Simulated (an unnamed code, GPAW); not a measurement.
# Angle-resolved view of the (111) face of Si2Ni (9-atom slab), part 2 of 3

How far below the vacuum do the levels of the (111) face of Si2Ni (9-atom slab) lie, and where along the normal do they sit?

The unnamed code and GPAW 26.7.0; DFT, PBE, plane-wave PAW, default files, scalar-relativistic.

So far. Step 2 (The crystal that the slab is cut from): At this lattice the functional leaves a pressure of 3.1 GPa, which widens the bands against the functional's own equilibrium. The starting moments died away, so the state found is non-magnetic.

## (4) Bands by layer

This is the main run. States are solved along the surface zone's path and weighed by where they lie along the normal, since photoemission sees the top layers.

input.yaml reads:

```yaml
crystal:
  lattice:
    - [3.8226192591, 0.0, 0.0]
    - [1.9113096295, 3.3104853874, 0.0]
    - [0.0, 0.0, 20.8028888881]
  atoms:
    - { symbol: Si, position: [0.6666666667, 0.6666666667, 0.6838058353] }
    - { symbol: Ni, position: [0.0, 1.0, 0.6493206334], spin: 1.0 }
    - { symbol: Si, position: [0.3333333333, 0.3333333333, 0.6144489614] }
    - { symbol: Si, position: [0.0, 0.0, 0.537508679] }
    - { symbol: Ni, position: [0.3333333333, 0.3333333333, 0.5], spin: 1.0 }
    - { symbol: Si, position: [0.6666666667, 0.6666666667, 0.462491321] }
    - { symbol: Si, position: [0.3333333333, 0.3333333333, 0.3855510386] }
    - { symbol: Ni, position: [0.6666666667, 0.6666666667, 0.3506793666], spin: 1.0 }
    - { symbol: Si, position: [0.0, 1.0, 0.3161941647] }
magnetization:
  spin_polarized: true
kpoints:
  mp_grid: { grid: [12, 12, 1] }
scf:
  occupations: { method: fermi_dirac, width: 0.05 }
  n_extra_bands: 9
hamiltonian:
  xc: pbe
  pseudopotentials: { kind: paw }
output:
  forces: true
  write_potential: true
  volumetric_format: []
  dos:
    projected: true
    de: 0.05
    e_range: [-30, 12]
    method: { smearing: { sigma: 0.15, scheme: gaussian } }
  eigenstates:
    kpoints:
      - [-0.33333333, 0.33333333, 0.0]
      - [-0.36666667, 0.31666667, 0.0]
      - [-0.4, 0.3, 0.0]
      - [-0.43333333, 0.28333333, 0.0]
      - [-0.46666667, 0.26666667, 0.0]
      - [0.5, 0.25, 0.0]
      # [... 40 more points ...]
      - [-0.36666667, 0.26666667, 0.0]
      - [-0.35, 0.3, 0.0]
    e_range: [-8.0, 4.0]
    unfold:
      supercell_matrix: [[1, 0, 0], [0, 1, 0], [0, 0, 1]]
      layers:
        axis: 3
        edges: [0.123914, 0.424021, 0.424121, 0.575878, 0.575978, 0.876086]
```

Launch:

```
dft run input.yaml --threads 4 --pin off --max-ram 14336MiB --backend cpu --events-out ev --progress --plain --runs-dir out
```

Numbers of over 12 decimals in the logs are rounded to 6 here.

Output:

```text
[...]
Crystal: 9 atoms, lattice volume = 263.255 Å³
Basis set: ecut = 420 eV, 5169 PW (Γ), exchange–correlation on 54×54×288 points (8 copies of the dense FFT grid, shifted against one another)
Bands: 48, of which v1, the nominal top of the filled ones, is band 39 counted from 1 (38 counted from 0)
Symmetry: 12 space group operations
[...]
k-points: 19 of 144
[...]
Starting moments: Σ|m| = 3 μB on 3 of 9 sites
[...]
SCF iter   1: F=—  HF=-21332.319753 eV  |F-HF|=—  |Δ(HF+E_count)|=         —  Δρ=5.68e-2 (↑5.68e-2 ↓3.93e-2)  dr2=5.56e0  dr2_m=4.79e0  M=0.100 μB ∫|m|=0.493 μB  β_m=0.30  ethr=3.10e-3  ⟨swp⟩=12.0  Hψ=10073  notcnv=0
[...]
SCF iter  14: F=-21335.641185 eV  HF=-21335.641185 eV  |F-HF|=9.35e-10  |Δ(HF+E_count)|=  6.55e-10  Δρ=3.74e-7 (↑3.09e-7 ↓3.74e-7)  dr2=9.97e-10  dr2_m=1.30e-11  M=0.000 μB ∫|m|=0.000 μB  ethr=4.48e-12  ⟨swp⟩=19.2  Hψ=14927  notcnv=0
SCF 1 converged in 14 iterations: F = -21335.641185 eV  dr2 = 9.97e-10
[...]
SCF converged after 14 iterations
Magnetization: 0.0000 μB (39.0000 up, 39.0000 down)
Absolute magnetization: 0.0000 μB (∫|ρ↑−ρ↓|, with the PAW one-centre terms)
[...]
Per-site moments (μB) at R_I (Å): [(2.2972193843481583e-6, 0.957272), (2.8477453053038555e-6, 0.957272), (9.4192544809508e-8, 0.958302), (2.2467400899162893e-7, 0.959480), (8.727768546780479e-7, 0.965607), (2.2467400913595432e-7, 0.959480), (9.419254520438736e-8, 0.958302), (2.8477453049546907e-6, 0.957272), (2.2972193845574788e-6, 0.957272)]
Free energy (F): -21335.641185 eV
[...]
Internal energy: -21335.611361 eV  (E = F + TS)
E sigma→0 (E₀):  -21335.626273 eV
Entropy (-TS):   -0.029824 eV (-3.314 meV/atom)
Fermi energy:    3.461958 eV
[...]
--- Forces (eV/Å), atoms counted from 1 ---
  atom   1  Si     0.00000000     0.00000000    -0.00482893
  atom   2  Ni    -0.00000000    -0.00000000    -0.00907440
  atom   3  Si    -0.00000000    -0.00000000     0.00379072
  atom   4  Si     0.00000000     0.00000000     0.14372799
  atom   5  Ni     0.00000000     0.00000000     0.00000000
  atom   6  Si    -0.00000000    -0.00000000    -0.14372799
  atom   7  Si     0.00000000     0.00000000    -0.00379072
  atom   8  Ni     0.00000000     0.00000000     0.00907440
  atom   9  Si     0.00000000    -0.00000000     0.00482893
  max |Σ_I F_I| component: 3.70e-17 eV/Å
--- Band table (eV; the first three rows and the last of 38) ---
  k-point 0 ↑: bands = [... 35 lower, 3.9401, 3.9401, 4.2353, 4.6551, 5.0966, 5.1690, 5.1690, 5.3956, ... 5 higher]
  k-point 1 ↑: bands = [... 35 lower, 3.0874, 3.6161, 4.2888, 4.3444, 4.6744, 4.8666, 4.9852, 5.1935, ... 5 higher]
  k-point 2 ↑: bands = [... 35 lower, 2.2892, 2.9641, 2.9709, 3.8949, 4.0059, 4.4605, 4.7306, 5.5760, ... 5 higher]
  k-point 18 ↓: bands = [... 35 lower, 0.7522, 1.4736, 2.3282, 2.3282, 3.1277, 3.1277, 4.9811, 5.7237, ... 5 higher]
```

Elapsed: 19 s, on 4 threads of Intel Xeon 6975P-C (Granite Rapids), shared host; peak memory 0.98 GiB.

Numbers from this step:

```
zero of energy                                 : Fermi level
share of occupied states in no projected shell : 0.0198 of the occupied states in the window
DOS at the Fermi level                         : 3.538 states/eV/cell
```

A(k,E), total, spin up over k along the path and E. Zero: Fermi level.

Ten even steps from '0' (0.1 eV⁻¹) to '9' (9.2 eV⁻¹), each cell a mean:
```
211111111234442122222222332222
111112211114653211111111111111
112221223455554210001100110111
000001233344334322211111101100
000122100122322321222222221000
011110001212122212112233222210
321000002221111221100000000123
211000132223232222111000000112
223212333332123333323211122222
111234332210000123322334322111
122444332100000022454432333221
776556654434443344555566666777
887777656677777766678999998888
555665556665555655545555555555
333334443222222234443333334333
333333334456666543444444422323
322332334444444433222222343233
012112221210001222100011112210
321221111100000011110000000123
211100121111111111111111111122
000002100000000000111100000000
000121000000000000011011110000
```
Columns: k along the path (Å⁻¹) from 0 to 2.59; rows upwards: E (eV) from -7.7 to 2.65.

A(k,E), total, spin dn over k along the path and E. Zero: Fermi level.

Values in eV⁻¹, 12 rows by 16 columns, each cell a mean:
```
2.0 1.4 1.4 1.8 1.4 2.4 4.8 3.6 2.1 1.9 2.0 2.0 2.2 2.1 1.9 2.0
1.2 1.6 1.7 2.1 3.4 4.2 4.6 4.5 2.3 1.2 1.0 1.3 1.3 1.2 1.1 1.2
0.4 1.1 1.8 1.6 1.0 2.3 2.8 2.6 2.6 2.2 2.2 2.3 2.3 2.4 1.0 0.4
2.1 1.4 0.6 0.5 1.9 2.0 1.8 1.9 2.1 1.7 1.4 1.1 1.2 1.0 1.7 2.1
2.2 2.1 1.7 2.9 3.3 2.9 2.0 2.6 3.1 2.8 2.4 1.9 1.5 1.6 2.0 2.2
1.9 2.6 4.0 3.5 2.6 1.0 0.7 0.7 1.8 3.4 3.7 3.5 3.3 3.2 2.5 1.9
7.3 6.6 6.2 6.0 5.0 5.2 5.4 5.3 5.0 5.3 6.4 7.0 7.4 7.2 7.0 7.3
4.6 4.9 5.0 4.7 4.8 4.4 4.2 4.3 4.7 4.7 4.5 4.6 4.7 5.0 4.7 4.6
3.1 3.0 3.5 3.4 3.9 4.8 5.4 5.1 4.3 4.0 3.9 3.9 3.9 3.2 3.1 3.2
1.6 2.3 1.7 2.2 2.3 1.8 1.3 1.5 2.1 1.8 1.2 1.3 1.4 2.0 2.4 1.5
2.3 1.6 1.3 1.4 1.6 1.1 1.1 1.1 1.2 1.6 1.4 1.1 1.0 1.0 1.3 2.4
0.2 0.5 1.6 1.1 0.2 0.2 0.2 0.2 0.2 0.6 1.5 1.2 1.0 0.9 0.5 0.2
```
Columns: k along the path (Å⁻¹) from 0 to 2.59; rows upwards: E (eV) from -7.7 to 2.65.

A(k,E), top over k along the path and E. Zero: Fermi level.

Ten even steps from '0' (0.07 eV⁻¹) to '9' (6.48 eV⁻¹), each cell a mean:
```
111111111234342112222222222211
111111111014642211121111111111
111211123445554210001110110011
000001222244334322211112101000
000122100122322221122222221000
112110001212122212112222233211
322000002221111221100000000233
211001133322222222110000000122
223222434332123333333222222222
111244332200000123323344322111
223444332100000012455433344322
777667754444444445556677777777
777666556677777766678999998777
445555555554445554445544455544
222334443223332234433222223222
332232234567776543333333322223
222322223332223332222211232232
011101111100000111000011112110
221121011000000011110000000112
111100111110001111111111100111
000002100000000000111100000000
000121000000000000011011000000
```
Columns: k along the path (Å⁻¹) from 0 to 2.59; rows upwards: E (eV) from -7.7 to 2.65.

A(k,E), middle over k along the path and E. Zero: Fermi level.

Ten even steps from '0' (0.09 eV⁻¹) to '9' (5.95 eV⁻¹), each cell a mean:
```
221111111134542222222233432222
222112211014553211111111101122
112322334444344210000000010111
000001233344334322110011001100
000012100122422331222111231000
000110001212121123222333211000
000000002111211111210000000000
110000122224443211121000000011
222111323342114432112211111122
111113322310001233211233321111
112343233100000022332222233211
666434532222222223554333334566
888899765677777655579999999888
566665457776667776545677766665
554433432211111234444333345555
333344344444444334566777643332
322344545567776554333333453223
123112222321112322100111113321
432332112111111122221000000234
222100221111111111112221111122
000001200000000000111110011000
000011000000000000011111110000
```
Columns: k along the path (Å⁻¹) from 0 to 2.59; rows upwards: E (eV) from -7.7 to 2.65.

Peaks of A(k,E) at the labelled points: for each region the eleven nearest the zero at most, each over 6 % of that point's highest, and the highest may be left out; weight and spread sum the levels within three half widths or 0.3 eV, so near peaks share levels. Peaks of the spectral function, the first 40 of 96 rows:

| point | weight on | E (eV) | A (1/eV) | weight near the peak | rms spread of levels (eV) |
| --- | --- | --- | --- | --- | --- |
| K | total | -4.62 | 6.644 | 8 | 0.338 |
| K | total | -4.16 | 7.123 | 6 | 0.174 |
| K | total | -3.8 | 11.58 | 12 | 0.307 |
| K | total | -3.36 | 17.11 | 12 | 0.2 |
| K | total | -2.9 | 21.07 | 12 | 0.131 |
| K | total | -2 | 5.54 | 2 | 0 |
| K | total | -1.14 | 9.231 | 4 | 0 |
| K | total | -0.34 | 9.028 | 4 | 0 |
| K | total | 1.52 | 4.755 | 2 | 0 |
| K | total | 2.26 | 8.818 | 4 | 0 |
| K | top | -5 | 3.274 | 2.137 | 0.185 |
| K | top | -4.62 | 2.392 | 2.345 | 0.262 |
| K | top | -3.8 | 3.753 | 3.272 | 0.255 |
| K | top | -3.36 | 5.305 | 4.491 | 0.201 |
| K | top | -2.92 | 7.173 | 5.318 | 0.209 |
| K | top | -2 | 2.167 | 0.805 | 0 |
| K | top | -1.14 | 3.3 | 1.415 | 0 |
| K | top | -0.34 | 4.197 | 1.89 | 0 |
| K | top | 1.52 | 1.571 | 0.663 | 0 |
| K | top | 2.26 | 2.506 | 1.125 | 0 |
| K | middle | -4.62 | 1.858 | 3.308 | 0.383 |
| K | middle | -4.18 | 4.244 | 3.296 | 0.262 |
| K | middle | -3.82 | 4.074 | 3.165 | 0.246 |
| K | middle | -3.36 | 6.494 | 3.018 | 0.146 |
| K | middle | -2.9 | 6.806 | 3.073 | 0.061 |
| K | middle | -2 | 1.204 | 0.389 | 0 |
| K | middle | -1.14 | 2.628 | 1.168 | 0 |
| K | middle | -0.34 | 0.632 | 0.219 | 0 |
| K | middle | 1.52 | 1.611 | 0.673 | 0 |
| K | middle | 2.26 | 3.8 | 1.748 | 0 |
| Γ | total | -3.8 | 8.837 | 8 | 0.219 |
| Γ | total | -3.48 | 12.44 | 10 | 0.254 |
| Γ | total | -3.04 | 19.55 | 14 | 0.204 |
| Γ | total | -1.3 | 5.13 | 2 | 0 |
| Γ | total | -0.68 | 9.185 | 4 | 0 |
| Γ | total | 0.48 | 10.16 | 6 | 0.139 |
| Γ | total | 0.74 | 7.306 | 6 | 0.139 |
| Γ | total | 1.2 | 6.862 | 6 | 0.352 |
| Γ | total | 1.7 | 15.6 | 12 | 0.168 |
| Γ | total | 2 | 14.84 | 12 | 0.168 |

The DOS has structure finer than the step of the table below, so its rows give means over 0.5 eV, whole bins alone (the curve runs from -15.3 to 2.42 eV). Peaks (eV: height): total -8.18: 5.08, -4.97: 9.45, -3.08: 18.5, 0.12: 5.00; Ni 3d -3.08: 16.4; Si 3p -4.97: 4.24, -3.67: 2.37, -1.18: 3.58, 0.12: 2.40; Si 3s -10.78: 1.17, -10.18: 1.44, -9.38: 1.57, -8.18: 2.67; Ni 4s -12.28: 0.298, -11.78: 0.268, -10.78: 0.300, -3.38: 0.357.

* holds the states left over by the projection beside any projected weight of its own. Table of DOS by E, zero at the Fermi level; means over each step; values in states/eV/cell:

| E (eV) | total | Ni 3d | Si 3p | Si 3s | Ni 4s | Ni 4p* |
| --- | --- | --- | --- | --- | --- | --- |
| -14.5 | 0 | 0 | 0 | 0 | 0 | 0 |
| -14.0 | 5.4e-4 | 0 | 3.9e-5 | 3.1e-4 | 1.9e-4 | 0 |
| -13.5 | 0.238 | 1.4e-4 | 0.0229 | 0.134 | 0.0795 | 1.4e-4 |
| -13.0 | 0.571 | 5.4e-4 | 0.0919 | 0.313 | 0.163 | 5.3e-4 |
| -12.5 | 0.828 | 0.00296 | 0.187 | 0.441 | 0.193 | 0.00119 |
| -12.0 | 1.12 | 0.00672 | 0.288 | 0.594 | 0.222 | 0.00438 |
| -11.5 | 1.17 | 0.0101 | 0.336 | 0.622 | 0.189 | 0.00769 |
| -11.0 | 1.65 | 0.0321 | 0.507 | 0.869 | 0.232 | 0.0109 |
| -10.5 | 1.77 | 0.0508 | 0.533 | 0.959 | 0.220 | 0.0123 |
| -10.0 | 1.86 | 0.0592 | 0.530 | 1.08 | 0.173 | 0.0157 |
| -9.5 | 2.15 | 0.0816 | 0.644 | 1.31 | 0.0889 | 0.0230 |
| -9.0 | 1.90 | 0.108 | 0.584 | 1.13 | 0.0605 | 0.0197 |
| -8.5 | 2.05 | 0.184 | 0.702 | 1.08 | 0.0586 | 0.0198 |
| -8.0 | 3.36 | 0.409 | 1.05 | 1.77 | 0.0980 | 0.0336 |
| -7.5 | 1.95 | 0.399 | 0.534 | 0.949 | 0.0472 | 0.0201 |
| -7.0 | 1.71 | 0.389 | 0.612 | 0.637 | 0.0599 | 0.0162 |
| -6.5 | 3.04 | 0.625 | 1.44 | 0.779 | 0.154 | 0.0336 |
| -6.0 | 2.22 | 0.572 | 1.24 | 0.297 | 0.0783 | 0.0265 |
| -5.5 | 3.42 | 1.07 | 1.90 | 0.266 | 0.132 | 0.0493 |
| -5.0 | 7.93 | 3.75 | 3.57 | 0.343 | 0.171 | 0.0969 |
| -4.5 | 7.23 | 4.04 | 2.75 | 0.225 | 0.116 | 0.0970 |
| -4.0 | 6.51 | 4.44 | 1.55 | 0.281 | 0.141 | 0.107 |
| -3.5 | 15.0 | 12.1 | 2.05 | 0.312 | 0.280 | 0.257 |
| -3.0 | 15.9 | 13.8 | 1.28 | 0.283 | 0.262 | 0.315 |
| -2.5 | 7.20 | 4.83 | 1.70 | 0.291 | 0.157 | 0.214 |
| -2.0 | 5.73 | 2.89 | 2.22 | 0.294 | 0.0957 | 0.225 |
| -1.5 | 5.58 | 1.99 | 2.77 | 0.444 | 0.0636 | 0.312 |
| -1.0 | 3.54 | 1.02 | 1.97 | 0.296 | 0.0233 | 0.232 |
| -0.5 | 1.49 | 0.388 | 0.822 | 0.133 | 0.0142 | 0.133 |
| 0.0 | 3.25 | 0.927 | 1.58 | 0.580 | 0.0374 | 0.130 |
| 0.5 | 3.99 | 1.00 | 1.99 | 0.736 | 0.0466 | 0.216 |
| 1.0 | 3.52 | 0.753 | 1.81 | 0.706 | 0.0376 | 0.218 |
| 1.5 | 3.21 | 0.511 | 1.62 | 0.727 | 0.0600 | 0.298 |
| 2.0 | 3.20 | 0.415 | 1.72 | 0.639 | 0.113 | 0.307 |

Sums over each group's atoms; a table of it gives point samples, which can step over narrow peaks. Table of DOS of the group by E, zero at the Fermi level; 7 of 14 lines; values in states/eV:

| E (eV) | layer 2: Ni 3d | other layers: Ni 3d | middle: Ni 3d | other layers: Si 3p | middle: Si 3p | layer 1: Si 3p | other layers: Si 3s |
| --- | --- | --- | --- | --- | --- | --- | --- |
| -14 | 0 | 0 | 0 | 2.6e-6 | 0 | 1.5e-6 | 1.0e-5 |
| -13 | 1.6e-4 | 1.6e-4 | 1.5e-4 | 0.0250 | 0.0320 | 0.0109 | 0.0604 |
| -12 | 0.00207 | 0.00207 | 0.00160 | 0.0609 | 0.121 | 0.0295 | 0.172 |
| -11 | 0.00929 | 0.00929 | 0.0140 | 0.142 | 0.235 | 0.0471 | 0.263 |
| -10 | 0.0187 | 0.0187 | 0.0256 | 0.186 | 0.171 | 0.0688 | 0.339 |
| -9 | 0.0233 | 0.0233 | 0.0575 | 0.219 | 0.132 | 0.0467 | 0.384 |
| -8 | 0.158 | 0.158 | 0.106 | 0.375 | 0.323 | 0.0658 | 0.647 |
| -7 | 0.0944 | 0.0944 | 0.119 | 0.139 | 0.175 | 0.0324 | 0.192 |
| -6 | 0.111 | 0.111 | 0.301 | 0.265 | 0.683 | 0.0797 | 0.107 |
| -5 | 0.992 | 0.992 | 2.14 | 1.17 | 1.61 | 0.381 | 0.125 |
| -4 | 1.15 | 1.15 | 1.21 | 0.421 | 0.359 | 0.282 | 0.0887 |
| -3 | 5.82 | 5.82 | 3.79 | 0.400 | 0.410 | 0.253 | 0.121 |
| -2 | 1.14 | 1.14 | 0.716 | 0.816 | 0.638 | 0.508 | 0.102 |
| -1 | 0.392 | 0.392 | 0.188 | 0.748 | 0.484 | 0.473 | 0.0836 |
| 0 | 0.342 | 0.342 | 0.270 | 0.665 | 0.284 | 0.564 | 0.158 |
| 1 | 0.243 | 0.243 | 0.305 | 0.621 | 0.593 | 0.455 | 0.217 |
| 2 | 0.132 | 0.132 | 0.187 | 0.634 | 0.639 | 0.379 | 0.189 |

This run's widths, added to any smearing of the DOS itself: Gaussian 0.6 eV, Lorentzian 0.05 eV. Intensity against binding energy, zero at the Fermi level; values in % of the maximum within 13 eV:

| binding energy (eV) | 21.2 eV | 40.8 eV | 100 eV | 1486.7 eV | 5950 eV |
| --- | --- | --- | --- | --- | --- |
| -1 | 0.171 | 0.144 | 0.130 | 0.148 | 0.269 |
| 0 | 4.92 | 3.59 | 2.90 | 3.89 | 10.3 |
| 1 | 17.5 | 12.7 | 10.7 | 12.7 | 26.3 |
| 2 | 31.9 | 27.4 | 25.3 | 27.1 | 40.6 |
| 3 | 93.6 | 94.4 | 94.0 | 93.5 | 94.1 |
| 4 | 46.9 | 43.9 | 42.8 | 44.4 | 54.4 |
| 5 | 37.9 | 30.8 | 28.5 | 31.4 | 47.9 |
| 6 | 11.9 | 8.30 | 6.63 | 9.79 | 29.9 |
| 7 | 10.1 | 7.32 | 4.98 | 10.7 | 46.7 |
| 8 | 15.2 | 10.6 | 5.84 | 17.8 | 92.2 |
| 9 | 9.57 | 6.21 | 2.89 | 11.7 | 66.5 |
| 10 | 8.84 | 5.57 | 2.42 | 11.5 | 69.9 |
| 11 | 5.71 | 4.33 | 1.83 | 9.26 | 59.3 |
| 12 | - | 2.95 | 1.17 | 6.80 | 46.0 |
| 13 | - | 1.39 | 0.535 | 3.63 | 25.9 |
| 14 | - | 0.0913 | 0.0441 | 0.213 | 1.43 |
| 15 | - | 0.0269 | 0.0186 | 0.0430 | 0.209 |

Maxima picked by a test of local sharpness, so broad peaks and shoulders can be missing; peaks within 0.45 eV of a curve's cut are left out. Valence peaks, by row:

| photon energy (eV) | binding energy (eV) | height (% of the maximum within 13 eV) | main shell | its share (%) |
| --- | --- | --- | --- | --- |
| 21.2 | 10.2 | 9.076 | Si 3s | 67.42 |
| 21.2 | 9.3 | 10.19 | Si 3s | 68.33 |
| 21.2 | 8.15 | 15.84 | Si 3s | 58.37 |
| 21.2 | 6.5 | 13.32 | Si 3p | 36.8 |
| 21.2 | 4.75 | 41.53 | Ni 3d | 66.18 |
| 21.2 | 3.2 | 100 | Ni 3d | 90.82 |
| 40.8 | 9.3 | 6.509 | Si 3s | 72.55 |
| 40.8 | 8.1 | 10.97 | Si 3s | 59.22 |
| 40.8 | 6.5 | 9.251 | Ni 3d | 46.17 |
| 40.8 | 4.65 | 35.02 | Ni 3d | 82.82 |
| 40.8 | 3.2 | 100 | Ni 3d | 95.86 |
| 100 | 8.1 | 5.938 | Ni 3d | 47.92 |
| 100 | 3.2 | 100 | Ni 3d | 97.91 |
| 1487 | 10.2 | 11.85 | Si 3s | 81.27 |
| 1487 | 9.35 | 12.71 | Si 3s | 85.91 |
| 1487 | 8.1 | 18.54 | Si 3s | 77.09 |
| 1487 | 6.6 | 12.61 | Si 3s | 50.43 |
| 1487 | 4.7 | 35.09 | Ni 3d | 82.12 |
| 1487 | 3.2 | 100 | Ni 3d | 94.03 |
| 5950 | 10.2 | 73.06 | Si 3s | 81.4 |
| 5950 | 9.35 | 73.71 | Si 3s | 91.4 |
| 5950 | 8.15 | 97.2 | Si 3s | 90.89 |
| 5950 | 6.65 | 52.07 | Si 3s | 75.92 |
| 5950 | 4.9 | 48.54 | Ni 3d | 37.73 |
| 5950 | 3.2 | 100 | Ni 3d | 64.32 |
| 5950 | 1.4 | 40.63 | Si 3s | 57.58 |
| 5950 | 0.3 | 13.51 | Si 3s | 68.09 |

From the Fermi level. The planar mean, electrostatic potential by z:

| z (Å) | planar mean, electrostatic potential (eV) |
| --- | --- |
| 0 | 4.47 |
| 1 | 4.47 |
| 2 | 4.47 |
| 3 | 4.46 |
| 4 | 4.43 |
| 5 | 3.96 |
| 6 | -2.30 |
| 7 | -14.3 |
| 8 | -11.1 |
| 9 | -4.13 |
| 10 | -13.3 |
| 11 | -12.0 |
| 12 | -3.28 |
| 13 | -13.1 |
| 14 | -13.0 |
| 15 | 0.307 |
| 16 | 4.17 |
| 17 | 4.45 |
| 18 | 4.46 |
| 19 | 4.47 |
| 20 | 4.47 |

The intensity has structure finer than the step of the table below, so its rows give means over 0.5 eV, whole bins alone (the curve runs from -15.3 to 1.43 eV). Peaks (eV: height): Si K-beta -4.88: 100.0, -1.48: 82.0; Si K-beta, E along x -4.88: 108, -1.77: 83.8; Si K-beta, E along y -4.88: 108, -1.77: 83.8; Si K-beta, E along z -8.18: 34.6, -4.97: 85.6, -1.27: 88.2; Si L2,3 -9.38: 72.4, -8.18: 99.4, -1.27: 26.5.

Shapes are the site's partial DOS without matrix elements, which overweights lines from ligand s bands. The intensity by emission energy less the core level's binding energy, zero at the Fermi level; means over each step; values in % of the unpolarised maximum:

| emission energy less the core level's binding energy (eV) | Si K-beta | Si K-beta, E along x | Si K-beta, E along y | Si K-beta, E along z | Si L2,3 | Ni L-alpha |
| --- | --- | --- | --- | --- | --- | --- |
| -15.0 | 0.713 | 0.719 | 0.719 | 0.698 | 0.0421 | 0.162 |
| -14.5 | 0.901 | 0.899 | 0.899 | 0.901 | 0.0640 | 0.179 |
| -14.0 | 1.30 | 1.26 | 1.26 | 1.39 | 0.641 | 0.199 |
| -13.5 | 2.43 | 2.28 | 2.28 | 2.72 | 7.83 | 0.225 |
| -13.0 | 4.53 | 4.44 | 4.44 | 4.70 | 16.6 | 0.260 |
| -12.5 | 7.52 | 7.29 | 7.29 | 7.99 | 24.5 | 0.314 |
| -12.0 | 10.7 | 10.6 | 10.6 | 11.1 | 33.0 | 0.390 |
| -11.5 | 13.4 | 13.8 | 13.8 | 12.7 | 35.6 | 0.501 |
| -11.0 | 16.9 | 16.9 | 16.9 | 16.9 | 46.1 | 0.694 |
| -10.5 | 19.6 | 19.5 | 19.5 | 19.7 | 55.9 | 0.925 |
| -10.0 | 20.5 | 21.3 | 21.3 | 18.9 | 60.4 | 1.13 |
| -9.5 | 22.0 | 24.1 | 24.1 | 17.8 | 67.4 | 1.43 |
| -9.0 | 23.5 | 26.0 | 26.0 | 18.3 | 63.0 | 1.92 |
| -8.5 | 28.2 | 28.3 | 28.3 | 28.1 | 69.7 | 2.93 |
| -8.0 | 31.1 | 31.1 | 31.1 | 31.1 | 87.4 | 4.13 |
| -7.5 | 26.6 | 29.0 | 29.0 | 21.9 | 53.2 | 4.80 |
| -7.0 | 32.3 | 33.2 | 33.2 | 30.6 | 39.8 | 5.79 |
| -6.5 | 45.1 | 43.6 | 43.6 | 48.1 | 38.4 | 7.45 |
| -6.0 | 53.0 | 53.4 | 53.4 | 52.2 | 19.3 | 9.89 |
| -5.5 | 72.6 | 75.0 | 75.0 | 67.7 | 15.3 | 17.2 |
| -5.0 | 96.3 | 103 | 103 | 83.7 | 17.6 | 30.6 |
| -4.5 | 88.5 | 95.7 | 95.7 | 74.2 | 13.7 | 40.1 |
| -4.0 | 70.3 | 70.6 | 70.6 | 69.7 | 15.7 | 56.5 |
| -3.5 | 64.8 | 60.9 | 60.9 | 72.6 | 16.8 | 88.7 |
| -3.0 | 57.8 | 57.8 | 57.8 | 57.8 | 15.7 | 92.2 |
| -2.5 | 63.1 | 68.5 | 68.5 | 52.4 | 16.6 | 57.5 |
| -2.0 | 74.2 | 80.9 | 80.9 | 60.8 | 16.7 | 33.0 |
| -1.5 | 80.6 | 80.2 | 80.2 | 81.0 | 23.1 | 21.6 |
| -1.0 | 62.5 | 59.5 | 59.5 | 68.2 | 16.6 | 13.1 |
| -0.5 | 36.1 | 36.1 | 36.1 | 34.2 | 8.25 | 7.21 |
| 0.0 | 20.7 | 18.3 | 18.3 | 21.4 | 7.68 | 4.43 |
| 0.5 | 8.26 | 7.14 | 7.14 | 8.61 | 0.820 | 2.27 |
| 1.0 | 3.99 | 3.75 | 3.75 | 4.00 | 0.0427 | 1.39 |

(Continued in part 3 of 3.)

[Logs are printed without paths, hosts, clocks, repeated set-up lines and the standing remarks that a program may print on its own settings, such as how far it seeks lower states.]

[Hosts, paths, dates, database ids (printed as entryN), source tags and the programs' standing remarks are cut or masked in the printed files.]

[Maps of the electrostatic potential energy from the unnamed code leave out the sawtooth potential of an applied field or a dipole correction, so their vacuum need not be flat; work functions include it.]
